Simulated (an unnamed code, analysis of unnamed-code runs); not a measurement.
**The complex V_F-V_F (F2 centre) in LiF (Fm-3m) at charge 0**

How does the lattice of LiF (Fm-3m) respond to V_F-V_F (F2 centre) at charge 0, and which states lie at the filling edge? The model is a cell of 64 host atoms with 2 F taken out.

Calculated with the unnamed code; plane-wave PAW DFT, r2SCAN; relaxation and single points of a defect supercell.

**1. The structure**

The cell holds 62 atoms: 32 Li and 30 F. Its edges and angles: a = 7.979 Å, b = 7.979 Å, c = 7.979 Å, α = 90.0°, β = 90.0°, γ = 90.0°. It derives from LiF (space group Fm-3m). Nearest the centre at fractional (0.250, 0.375, 0.375): Li11 at 1.41 Å, Li18 at 1.41 Å, Li32 at 2.44 Å, Li2 at 2.44 Å, F20 at 2.44 Å, Li24 at 2.44 Å, F13 at 2.44 Å, F44 at 2.44 Å.

Coordinates:

```xyz
62
Lattice="7.9793 0.0000 0.0000 0.0000 7.9793 0.0000 0.0000 0.0000 7.9793" Properties=species:S:1:pos:R:3 pbc="T T T"
Li    0.0000    0.0000    0.0000
Li    0.0000    1.9948    1.9948
Li    1.9948    0.0000    1.9948
Li    1.9948    1.9948    0.0000
F     0.0000    0.0000    1.9948
F     0.0000    1.9948    0.0000
F     1.9948    0.0000    0.0000
Li    0.0000    0.0000    3.9896
Li    0.0000    1.9948    5.9845
Li    1.9948    0.0000    5.9845
Li    1.9948    1.9948    3.9896
F     0.0000    0.0000    5.9845
F     0.0000    1.9948    3.9896
F     1.9948    0.0000    3.9896
F     1.9948    1.9948    5.9845
Li    0.0000    3.9896    0.0000
Li    0.0000    5.9845    1.9948
Li    1.9948    3.9896    1.9948
Li    1.9948    5.9845    0.0000
F     0.0000    3.9896    1.9948
F     0.0000    5.9845    0.0000
F     1.9948    3.9896    0.0000
F     1.9948    5.9845    1.9948
Li    0.0000    3.9896    3.9896
Li    0.0000    5.9845    5.9845
Li    1.9948    3.9896    5.9845
Li    1.9948    5.9845    3.9896
F     0.0000    3.9896    5.9845
F     0.0000    5.9845    3.9896
F     1.9948    5.9845    5.9845
Li    3.9896    0.0000    0.0000
Li    3.9896    1.9948    1.9948
Li    5.9845    0.0000    1.9948
Li    5.9845    1.9948    0.0000
F     3.9896    0.0000    1.9948
F     3.9896    1.9948    0.0000
F     5.9845    0.0000    0.0000
F     5.9845    1.9948    1.9948
Li    3.9896    0.0000    3.9896
Li    3.9896    1.9948    5.9845
Li    5.9845    0.0000    5.9845
Li    5.9845    1.9948    3.9896
F     3.9896    0.0000    5.9845
F     3.9896    1.9948    3.9896
F     5.9845    0.0000    3.9896
F     5.9845    1.9948    5.9845
Li    3.9896    3.9896    0.0000
Li    3.9896    5.9845    1.9948
Li    5.9845    3.9896    1.9948
Li    5.9845    5.9845    0.0000
F     3.9896    3.9896    1.9948
F     3.9896    5.9845    0.0000
F     5.9845    3.9896    0.0000
F     5.9845    5.9845    1.9948
Li    3.9896    3.9896    3.9896
Li    3.9896    5.9845    5.9845
Li    5.9845    3.9896    5.9845
Li    5.9845    5.9845    3.9896
F     3.9896    3.9896    5.9845
F     3.9896    5.9845    3.9896
F     5.9845    3.9896    3.9896
F     5.9845    5.9845    5.9845
```

Screening for the image-charge correction: ε∞ = 2.09, ε0 = 9.00, computed on the host (DFPT, PBEsol, on the r2SCAN cell), and a cell off the functional's own equilibrium shifts the ionic part.

The cell's shortest repeat is 8.0 Å.

**2. Geometry, r2SCAN**

Random displacements of about 0.05 Å break the site symmetry at the start, so that the relaxation can reach a distorted minimum if there is one. Forces are taken at the zone centre alone.

File q0.relax_smeared/input.yaml:

```yaml
crystal:
  lattice:
    - [3.98963446, 0.0, 0.0]
    - [0.0, 3.98963446, 0.0]
    - [0.0, 0.0, 3.98963446]
  atoms:
    - { symbol: Li, position: [0.0, 0.0, 0.0] }
    - { symbol: Li, position: [0.0, 0.5, 0.5] }
    - { symbol: Li, position: [0.5, 0.0, 0.5] }
    - { symbol: Li, position: [0.5, 0.5, 0.0] }
    - { symbol: F, position: [0.0, 0.0, 0.5] }
    - { symbol: F, position: [0.0, 0.5, 0.0] }
    - { symbol: F, position: [0.5, 0.0, 0.0] }
    - { symbol: F, position: [0.5, 0.5, 0.5] }
  supercell: [2, 2, 2]
  defects: [{ vacancy: 30 }, { vacancy: 7 }]
basis:
  ecutwfc: 500
  xc_grid: 2
hamiltonian:
  xc: r2scan
kpoints:
  mp_grid: { grid: [1, 1, 1] }
scf:
  occupations: { method: fermi_dirac, width: 0.01 }
  max_iter: 100
output:
  forces: true
  charged_corrections:
    epsilon: 2.09
    static_epsilon: 9.0
    defect_position: [0.25, 0.375, 0.375]
relax:
  f_tol: 0.01
  max_steps: 80
  random_displacement: { amplitude: 0.05, seed: 4206 }
checkpoint:
  write: "../q0.relax_smeared.run"
  compress: false
  write_wavefunctions: true
  write_every: 100000
```

Launch:

```
$ dft run input.yaml --threads 4 --pin off --max-ram 14131MiB --backend cpu --events-out ev --progress --plain --runs-dir out
```

Numbers of over 12 decimals in the logs are rounded to 6 here.

Output:

```text
[... repeated set-up lines and file paths are left out, and long positions are rounded to six places ...]
Engine: dft, aarch64-unknown-linux-gnu
Pseudopotentials: kind: paw
Pseudopotential: Li, paw, valence charge 3, recommended cutoff 500 eV (meta_gga), Li.paw
Pseudopotential: F, paw, valence charge 7, recommended cutoff 500 eV (meta_gga), F.paw
Functional definition: r2SCAN
  parameter k0 = 0.174
  parameter k1 = 0.065
  parameter a1 = 4.9479
  exchange = r2scan_x(k0 = k0, k1 = k1, a1 = a1)
  correlation = r2scan_c
Crystal: 62 atoms, lattice volume = 508.030 Å³
Basis set: ecut = 500 eV, 12965 PW (Γ), exchange–correlation on 120×120×120 points (8 copies of the dense FFT grid, shifted against one another)
Bands: 215, of which v1, the nominal top of the filled ones, is band 153 counted from 1 (152 counted from 0)
Symmetry: 1 space group operations
k-points: 1
Non-local potential: Li, projectors of the file, l = 0: 3, l = 1: 2, l = 2: 1
Non-local potential: F, projectors of the file, l = 0: 2, l = 1: 2, l = 2: 1
PAW form: soft (Blöchl's): semilocal exchange-correlation on the pseudo side does not see the compensation charge
PAW frozen core: F, regenerated for the run's functional (the file was generated under x = pbe(κ = 0.804, μ = 0.219515), c = pbe(β = 0.066725))
PAW one-centre angular grid: Li, 302 points (default); XC on 327 of its mesh's 2665 points in the sphere
PAW one-centre angular grid: F, 302 points (default); XC on 160 Gauss nodes
Initial density: superposition of atomic densities (neutral atoms: chi_scale 0, normalization atom), corrected by the library's trained network
Initial wavefunctions: pseudopotential atomic-orbital guess
Functional: x = r2scan, c = r2scan; τ floored in thin density (d = 2e-4 eV/Å³)
SCF iter   1: F=—  HF=-30955.919655 eV  |F-HF|=—  |Δ(HF+E_count)|=         —  Δρ=7.96e-3  dr2=3.88e-1  dr2_τ=1.02e0  ethr=1.77e-3  ⟨swp⟩=6.0  Hψ=938  notcnv=0  defer=28
preconditioner: auto → Resta (q_TF=auto, 2.507 Å⁻¹)  ε∞=2.8  [insulator: Δε(μ)=1.211 eV  Ē_g=16.773 eV  σ=0.010 eV  W_gap=1.00  n_scr=146 (ndim 8)  ℏωp=22.2 eV  f_vac=0.000  D(μ)=0.00/eV (n_scr^D=0)  ε∞_Penn≈2.8]
SCF iter   2: F=—  HF=-30957.302949 eV  |F-HF|=—  |Δ(HF+E_count)|=    1.38e0  Δρ=4.13e-3  dr2=8.97e-2  dr2_τ=6.40e-3  ethr=1.27e-4  ⟨swp⟩=3.0  Hψ=385  notcnv=0  defer=53
SCF iter   3: F=—  HF=-30957.293111 eV  |F-HF|=—  |Δ(HF+E_count)|=   9.84e-3  Δρ=1.23e-3  dr2=1.10e-2  dr2_τ=6.76e-4  ethr=2.93e-5  ⟨swp⟩=3.0  Hψ=300  notcnv=0  defer=53
SCF iter   4: F=—  HF=-30957.291411 eV  |F-HF|=—  |Δ(HF+E_count)|=   1.70e-3  Δρ=3.00e-4  dr2=5.27e-4  dr2_τ=2.80e-5  ethr=3.60e-6  ⟨swp⟩=3.0  Hψ=295  notcnv=0  defer=53
SCF iter   5: F=—  HF=-30957.291358 eV  |F-HF|=—  |Δ(HF+E_count)|=   5.36e-5  Δρ=1.24e-4  dr2=8.50e-5  dr2_τ=4.18e-6  ethr=1.72e-7  ⟨swp⟩=2.0  Hψ=316  notcnv=0  defer=53
SCF iter   6: F=—  HF=-30957.291358 eV  |F-HF|=—  |Δ(HF+E_count)|=   4.16e-7  Δρ=5.73e-5  dr2=3.58e-5  dr2_τ=7.37e-7  ethr=2.78e-8  ⟨swp⟩=3.0  Hψ=255  notcnv=0  defer=53
SCF iter   7: F=-30957.291355 eV  HF=-30957.291355 eV  |F-HF|=3.15e-7  |Δ(HF+E_count)|=   2.47e-6  Δρ=1.97e-5  dr2=1.64e-6  dr2_τ=1.45e-7  ethr=8.17e-10  ⟨swp⟩=2.0  Hψ=534  notcnv=0
SCF 1 converged in 7 iterations: F = -30957.291355 eV  dr2 = 1.64e-6
  greatest PAW one-centre occupation: 0.999 electrons in one spin orbital (limit 2), on the Li atom at site 56 (counted from 0), in its partial waves of l = 0
relax step   1: F+E_penalty+E_count = -30957.29135516 eV  Δ(F+E_penalty+E_count) = +0.000e0 eV  max|allowed force component| = 5.436e-1 eV/Å  Δτ_max = 0.0000 Å  (7 SCF iters, dr2 threshold 2.50e-6 eV, accepted)
[... the SCF cycles and remarks between the steps are left out from here to the last step ...]
relax step   2: F+E_penalty+E_count = -30957.59953197 eV  Δ(F+E_penalty+E_count) = -3.082e-1 eV  max|allowed force component| = 3.384e-1 eV/Å  Δτ_max = 0.0613 Å  (7 SCF iters, dr2 threshold 1.85e-5 eV, accepted)
relax step   3: F+E_penalty+E_count = -30957.82496440 eV  Δ(F+E_penalty+E_count) = -2.254e-1 eV  max|allowed force component| = 1.206e-1 eV/Å  Δτ_max = 0.1228 Å  (7 SCF iters, dr2 threshold 7.16e-6 eV, accepted)
relax step   4: F+E_penalty+E_count = -30957.79393808 eV  Δ(F+E_penalty+E_count) = +3.103e-2 eV  max|allowed force component| = 1.807e-1 eV/Å  Δτ_max = 0.0841 Å  (7 SCF iters, dr2 threshold 1.85e-6 eV, rejected (line search))
relax step   5: F+E_penalty+E_count = -30957.84234644 eV  Δ(F+E_penalty+E_count) = -1.738e-2 eV  max|allowed force component| = 1.262e-2 eV/Å  Δτ_max = 0.0327 Å  (8 SCF iters, accepted)
SCF iter   1: F=—  HF=-30957.841895 eV  |F-HF|=—  |Δ(HF+E_count)|=         —  Δρ=3.43e-4  dr2=3.22e-4  dr2_τ=7.74e-3  ethr=7.71e-7  ⟨swp⟩=5.0  Hψ=576  notcnv=0  defer=53
SCF iter   2: F=—  HF=-30957.842719 eV  |F-HF|=—  |Δ(HF+E_count)|=   8.24e-4  Δρ=1.83e-4  dr2=6.06e-5  dr2_τ=1.19e-5  ethr=1.05e-7  ⟨swp⟩=2.0  Hψ=375  notcnv=0  defer=58
SCF iter   3: F=—  HF=-30957.842590 eV  |F-HF|=—  |Δ(HF+E_count)|=   1.29e-4  Δρ=8.32e-5  dr2=1.43e-5  dr2_τ=2.36e-6  ethr=1.98e-8  ⟨swp⟩=2.0  Hψ=158  notcnv=0  defer=58
SCF iter   4: F=—  HF=-30957.842600 eV  |F-HF|=—  |Δ(HF+E_count)|=   9.60e-6  Δρ=1.37e-5  dr2=4.19e-7  dr2_τ=4.78e-8  ethr=4.66e-9  ⟨swp⟩=2.0  Hψ=248  notcnv=0  defer=58
SCF iter   5: F=-30957.842600 eV  HF=-30957.842600 eV  |F-HF|=3.90e-8  |Δ(HF+E_count)|=   1.93e-7  Δρ=4.58e-6  dr2=7.17e-8  dr2_τ=7.30e-9  ethr=3.27e-11  ⟨swp⟩=3.0  Hψ=525  notcnv=0
SCF 6 converged in 5 iterations: F = -30957.842600 eV  dr2 = 7.17e-8
relax step   6: F+E_penalty+E_count = -30957.84260011 eV  Δ(F+E_penalty+E_count) = -2.537e-4 eV  max|allowed force component| = 4.305e-3 eV/Å  Δτ_max = 0.0039 Å  (5 SCF iters, accepted)
NSCF: frozen V_eff on 1 k-points
the band table was solved once a step of the walk had ended and its energy, with any forces and stress, was formed, with the checks that follow a solve (932 applications of the Hamiltonian). They found nothing against the state; [...]
iter 1 solved again at ethr=2.35e-11 eV; its pass at ethr=3.10e-3 eV (dr2=7.20e-8 eV) is discarded
SCF iter   1: F=—  HF=-30957.842600 eV  |F-HF|=—  |Δ(HF+E_count)|=         —  Δρ=4.58e-6  dr2=7.18e-8  dr2_τ=7.31e-9  ethr=2.35e-11  ⟨swp⟩=1.0  Hψ=600  notcnv=0
SCF iter   2: F=-30957.842600 eV  HF=-30957.842600 eV  |F-HF|=2.32e-9  |Δ(HF+E_count)|=   1.01e-8  Δρ=1.02e-6  dr2=6.05e-9  dr2_τ=1.13e-9  ethr=2.35e-11  ⟨swp⟩=3.0  Hψ=493  notcnv=0
SCF 7 converged in 2 iterations: F = -30957.842600 eV  dr2 = 6.05e-9
NSCF: frozen V_eff on 1 k-points
the band table was solved once a step of the walk had ended and its energy, with any forces and stress, was formed, with the checks that follow a solve (751 applications of the Hamiltonian). They found nothing against the state; [...]
SCF converged after 2 iterations
Free energy (F): -30957.842600 eV
Harris-Foulkes:  -30957.842600 eV  (|F-HF|=2.32e-9)
Internal energy: -30957.842600 eV  (E = F + TS)
E sigma→0 (E₀):  -30957.842600 eV
Fermi energy:    7.612287 eV
--- Per-component energies (eV) ---
  E_band       = -4039.690191
  E_kinetic    = 7024.599868
  E_local      = -20589.833234  (includes V_loc(G=0)·N_el)
  E_nonlocal   = 1124.439110
  E_hartree    = 7370.488500
  E_xc         = -2755.499898
  E_vxc        = -4029.500175  (∫ρ·V_xc dr)
  E_paw        = -6796.979816  (= ΣΔE_a)
  E_vpaw       = -2601.800467  (= ΣTr[D̂ρ^β])
  E_aug_tail   = 0.032837  (compensation charges beyond the density's cutoff)
  E_vtau       = 291.394038  (kinetic-family band-sum trace: ∫τ·v_τ [+ j·A + Jᵃ·Aᵃ] dr)
  E_ewald      = -16334.148220
  E_core_change = -0.941746  (= ΣΔE_core)
  E_smearing   = -0.000000  (= −TS)
  E_closure    = 0.000000  (closes the sum)
  Σ components = -30957.842600   (vs F -30957.842600, Δ=0.00e0)
--- Forces (eV/Å), atoms counted from 1 ---
  atom   1  Li    -0.00038870    -0.00000988    -0.00037349
  atom   2  Li    -0.00014710    -0.00015092     0.00146659
  [... 8 atoms left out ...]
  atom  11  Li     0.00052593     0.00429968     0.00016508
  [... 1 atom left out ...]
  atom  13  F     -0.00016007    -0.00055398    -0.00100516
  [... 4 atoms left out ...]
  atom  18  Li     0.00005187     0.00096372    -0.00019680
  [... 1 atom left out ...]
  atom  20  F     -0.00174793    -0.00005383    -0.00189338
  [... 3 atoms left out ...]
  atom  24  Li     0.00190697     0.00048464     0.00092563
  [... 7 atoms left out ...]
  atom  32  Li     0.00126997     0.00006139     0.00056247
  [... 11 atoms left out ...]
  atom  44  F      0.00034686    -0.00244519    -0.00014198
  [... 6 atoms left out ...]
  atom  51  F     -0.00045652     0.00040673    -0.00088903
  [... 3 atoms left out ...]
  atom  55  Li    -0.00125094    -0.00008691     0.00148488
  [... 7 atoms left out ...]
  max |Σ_I F_I| component: 6.79e-3 eV/Å
--- Band table (eV) ---
  k-point 0: bands = ["-41.6336", "-41.6224", "-41.6141", "-41.6087", [... 207 left out ...] "19.2419", "19.2874", "19.3650", "19.4282"]
--- Relaxed structure (6 steps of the walk, 5 accepted, 0 SCFs on fresh bases) ---
  F+E_penalty+E_count = -30957.84260011 eV   max|allowed force component| = 4.305e-3 eV/Å
  atoms:
    - { symbol: Li, position: [-0.000454, 0.000965, 0.000713] }
    - { symbol: Li, position: [-0.004104, 0.255654, 0.255341] }
    [... 8 atoms left out ...]
    - { symbol: Li, position: [0.249708, 0.238215, 0.510132] }
    [... 1 atom left out ...]
    - { symbol: F, position: [-0.010731, 0.242415, 0.506117] }
    [... 4 atoms left out ...]
    - { symbol: Li, position: [0.249739, 0.510363, 0.238101] }
    [... 1 atom left out ...]
    - { symbol: F, position: [-0.010670, 0.506347, 0.242201] }
    [... 3 atoms left out ...]
    - { symbol: Li, position: [-0.004231, 0.493079, 0.492860] }
    [... 7 atoms left out ...]
    - { symbol: Li, position: [0.503583, 0.255671, 0.255390] }
    [... 11 atoms left out ...]
    - { symbol: F, position: [0.510254, 0.242483, 0.506081] }
    [... 6 atoms left out ...]
    - { symbol: F, position: [0.510273, 0.506334, 0.242188] }
    [... 3 atoms left out ...]
    - { symbol: Li, position: [0.503734, 0.493109, 0.492812] }
    [... 7 atoms left out ...]
```

Run time: 43 s. Hardware: 4 threads of Arm Neoverse V1, shared host; peak memory 0.83 GiB.

Step by step:

```tsv
step	energy less that of the first step (eV)	largest force component (eV/Å)
1	0.0000	0.5436
2	-0.3082	0.3384
3	-0.5336	0.1206
4	-0.5026	0.1807
5	-0.5510	0.0126
6	-0.5512	0.0043
```

Relaxation step 4 was tried and not accepted.

The atoms that moved most (Å, from the sites as typed, ahead of the random displacement, the mean shift of all atoms taken out):

```tsv
atom	dx	dy	dz	length
Li11	0.000	-0.089	0.088	0.125
Li18	0.000	0.088	-0.088	0.124
F13	-0.084	-0.056	0.056	0.115
F51	0.084	0.056	-0.055	0.115
F44	0.084	-0.055	0.056	0.115
F20	-0.083	0.056	-0.055	0.114
Li55	0.032	-0.050	-0.050	0.078
Li24	-0.032	-0.050	-0.050	0.078
```

The largest force component ends at 0.0043 eV/Å, within the tolerance of 0.01 eV/Å. The energy fell by 0.55 eV, counted from the randomly displaced start.

Neighbours of the ideal centre at the end:

```tsv
atom	distance (Å)
Li11	1.534
Li18	1.536
Li55	2.423
Li24	2.426
Li32	2.431
Li2	2.435
F44	2.554
F51	2.556
F13	2.558
F20	2.559
```

[end of part 1 of 2]

[Logs are printed without paths, hosts, clocks, repeated set-up lines and the standing remarks that a program may print on its own settings, such as how far it seeks lower states.]

[Hosts, paths, dates, database ids (printed as entryN), source tags and the programs' standing remarks are cut or masked in the printed files.]

[A defect's name tells the site on which it was built; relaxed atoms can leave that site.]

[For some hosts the program warned that the k-mesh of the response run may be too coarse for force constants and the static dielectric constant; such warnings are not shown here.]
